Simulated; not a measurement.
Two G0W0 runs on KMgH3 (Pm-3m).

```
K Mg H
1.0
     4.02500    0.00000    0.00000
     0.00000    4.02500    0.00000
     0.00000    0.00000    4.02500
K Mg H
1 1 3
Direct
  0.00000 0.00000 0.00000
  0.50000 0.50000 0.50000
  0.00000 0.50000 0.50000
  0.50000 0.00000 0.50000
  0.50000 0.50000 0.00000
```

The cell and positions come from the Crystallography Open Database and are kept as given unless a step says otherwise. PAW set soft_2, made with PBE.

The first (start PBE, 4×4×4 mesh, 418 empty bands, screening to 200 eV, plasmon pole; 1 × NVIDIA H100 80GB HBM3 (shared by 3 runs) with 3 threads of AMD EPYC 7R13 (Zen 3), shared host) gave, on its mesh: starting gap 2.45 eV, G0W0 gap 4.59 eV, RPA ε∞ (mean) 3.27, 8.6 s.

The second gave: starting gap 3.11 eV, G0W0 gap 5.02 eV, RPA ε∞ (mean) 2.95, 11 s.

Question: What was changed in the input? Choose among start, files, mesh, bands and cutoff, frequency model or another key.

Changed: start from PBE to r2SCAN and frequency model from plasmon pole to contour deformation. A jump of this size in the start, with ε∞ moving the other way, marks another functional. Other changes could give like numbers; this is the one that was made.

Limits: not at the basis limit; coarse k mesh.

[Paths, hosts, dates, memory and timing lines, banners, echoed tables and standing remarks are left out of the program output.]

[Logs are printed without paths, hosts, clocks, repeated set-up lines and the standing remarks that a program may print on its own settings, such as how far it seeks lower states.]

[Runs of the session that timed out or met a known fault of the program may be left out.]

[Cells called generated may have been cut or substituted from an entry of the Crystallography Open Database or the Materials Project.]

[Hosts, paths, dates, database ids (printed as entryN), source tags and the programs' standing remarks are cut or masked in the printed files.]
